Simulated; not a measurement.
**Angle-resolved view of the (001) face of hcp Ru (7-atom slab)**

How far below the vacuum do the levels of the (001) face of hcp Ru (7-atom slab) lie, and where along the normal do they sit?

From the literature, measured:
- Core-level shift, Ru 3d5/2 first-layer atoms (RuS1) relative to bulk: -390 meV (high-resolution XPS; clean Ru(0001) single crystal; 300 K). “Photoemission Investigation of Oxygen Intercalated Epitaxial Graphene on Ru(0001)”, 2018, arxiv:1802.00075.
- Band energy, upward dispersing band B around Gamma relative to Fermi level: -6 eV (ARPES, 40 eV photons; clean single-crystal surface; 300 K; Rounded band position; surface has residual carbon contamination). “Electronic band structure of ultimately thin silicon oxide on Ru(0001)”, 2019, arxiv:1902.04514.
- Core-level shift, Ru 3d5/2 first-layer atom S1 relative to bulk, clean surface: -371 meV (high-resolution XPS; clean single-crystal surface). “O- and H- induced surface core level shifts on Ru(0001): Prevalence of the additivity rule”, 2008, arxiv:0810.2977.

Method: DFT, PBEsol, plane-wave PAW, scalar-relativistic; PAW set soft_1.

### 1. The starting structure

The cell holds 7 atoms: 7 Ru. Cell: a = 2.706 Å, b = 2.706 Å, c = 26.843 Å, α = 90.0°, β = 90.0°, γ = 60.0°. It derives from Ru. How the cell was made: stoichiometric; both faces alike; layers: 7. Regions: L1, 1 atom (1 Ru); L2, 1 atom (1 Ru); L3, 1 atom (1 Ru); mid, 1 atom (1 Ru); rest, 3 atoms (3 Ru). Vacuum lies along c.

### 2. Relaxing the atoms

Levels and vacuum steps follow bond lengths, so the atoms are relaxed first. 3 atoms are held to stand for the bulk.

input.yaml reads:

```yaml
crystal:
  lattice:
    - [2.706, 0.0, 0.0]
    - [1.353, 2.3434647426, 0.0]
    - [0.0, 0.0, 26.842676]
  atoms:
    - { symbol: Ru, position: [0.0, 0.0, 0.739221231] }
    - { symbol: Ru, position: [0.666666667, 0.666666667, 0.659480821] }
    - { symbol: Ru, position: [0.0, 0.0, 0.57974041] }
    - { symbol: Ru, position: [0.666666667, 0.666666667, 0.5] }
    - { symbol: Ru, position: [0.0, 0.0, 0.42025959] }
    - { symbol: Ru, position: [0.666666667, 0.666666667, 0.340519179] }
    - { symbol: Ru, position: [0.0, 0.0, 0.260778769] }
kpoints:
  mp_grid: { grid: [12, 12, 1] }
scf:
  occupations: { method: fermi_dirac, width: 0.05 }
  n_extra_bands: 8
hamiltonian:
  xc: pbesol
  pseudopotentials: { kind: paw, paw: { folder: soft_1 }, xc_functional: pbe }
output:
  forces: true
  write_potential: true
  volumetric_format: []
relax:
  f_tol: 0.03
  max_steps: 45
  constraints: [{ sites: [2, 3, 4] }]
```

Command:

```console
$ dft run input.yaml --threads 4 --pin off --max-ram 11264MiB --backend cpu --events-out ev --progress --plain --runs-dir out
```

The runs that follow: layer-resolved bands, DOS and potential. Settings of the main run: cutoff 420 eV, 18×18×1 k-mesh, Fermi-Dirac occupations, smearing width 0.05 eV, photon energies (21.2, 100, 1486.7, 5950, 9251.7) eV, gaussian fwhm 0.15 eV, lorentzian fwhm at zero 0.05 eV, lorentzian slope 0.08 eV per eV, sample temperature 300 K, light unpolarised, analyser angle 45 deg from the beam (unpolarised) or the polarisation (linear), emission gaussian fwhm 0.2 eV, emission angle 75 deg from the normal, DOS method Gaussian, spectral half width 0.05 eV, supercell matrix ([1, 0, 0], [0, 1, 0], [0, 0, 1]), primitive lattice ([2.706, 0.0, 0.0], [1.353, 2.343465, 0.0], [0.0, 0.0, 26.842676]) Å, paw, PAW set soft 1.

What does the calculation give for the work function and states held at the top?

The Fermi level of the (001) face of hcp Ru (7-atom slab) lies 5.13 eV below the vacuum. 3 levels of weight over 0.3 between −3.0 and 0.5 eV at the labelled points keep to the outer layers (over 36 % in the top region, under 6 % in the middle), as surface states do (in so thin a slab a quantum-well level with a node in the middle can look the same); of these the nearest to the zero is at -2.19 eV (K). At 21.2 eV the valence spectrum has its highest listed peaks within 9.35 eV at 0.2 eV (Ru 4d), 0.6 eV (Ru 4d), 2.0 eV (Ru 4d), 4.0 eV (Ru 4d) and 4.8 eV (Ru 4d).

* work function: 5.13 eV
* states held at the top: -2.19 eV at K (50 % on each face); -2.19 eV at K (50 % on each face); -2.22 eV at K (47 % on each face)
* Ru 4d centre of the filled part above −10 eV, from the plotted curve, layer 1: -2.63 eV
* Ru 4d centre of the filled part above −10 eV, from the plotted curve, middle: -3.08 eV
* Ru 4d centre of the filled part above −10 eV, from the plotted curve, layer 3: -3.15 eV

At 1486.7 eV the valence spectrum has its highest listed peaks within 9.35 eV at 0.2 eV (Ru 4d), 0.6 eV (Ru 4d), 1.9 eV (Ru 4d), 4.0 eV (Ru 4d) and 4.8 eV (Ru 4d). The shell named is the one with most of the intensity, cross sections included, not always the one with most states there. In the main run, from 1486.7 eV towards hard X-rays the Ru 5s share grows by 16 points, as its cross section falls more slowly with photon energy than those of the shells it gains on. No difference from the measured values is worked out, since they weren't matched one to one with these outputs. Small or evenly spaced maxima in the DOS and spectra can be ripples of the k-mesh or the slab's few quantum-well levels. The slab's own atoms span 12.6 Å, so bulk bands appear as a few quantum-well levels, and states of the two faces can mix.

Run times and hardware (PBEsol, Ru, 7 atoms, cutoff 420 eV), all on 4 threads of Intel Xeon at 2.50GHz (Skylake/Cascade Lake), shared host:

| run | k-mesh | wall time |
| --- | --- | --- |
| relaxation of atoms | 12×12×1 | 49 s |
| SCF, states at listed k-points and DOS | 18×18×1 | 56 s |

[Logs are printed without paths, hosts, clocks, repeated set-up lines and the standing remarks that a program may print on its own settings, such as how far it seeks lower states.]

[Hosts, paths, dates, database ids (printed as entryN), source tags and the programs' standing remarks are cut or masked in the printed files.]

[Maps of the electrostatic potential energy from the program leave out the sawtooth potential of an applied field or a dipole correction, so their vacuum need not be flat; work functions include it.]
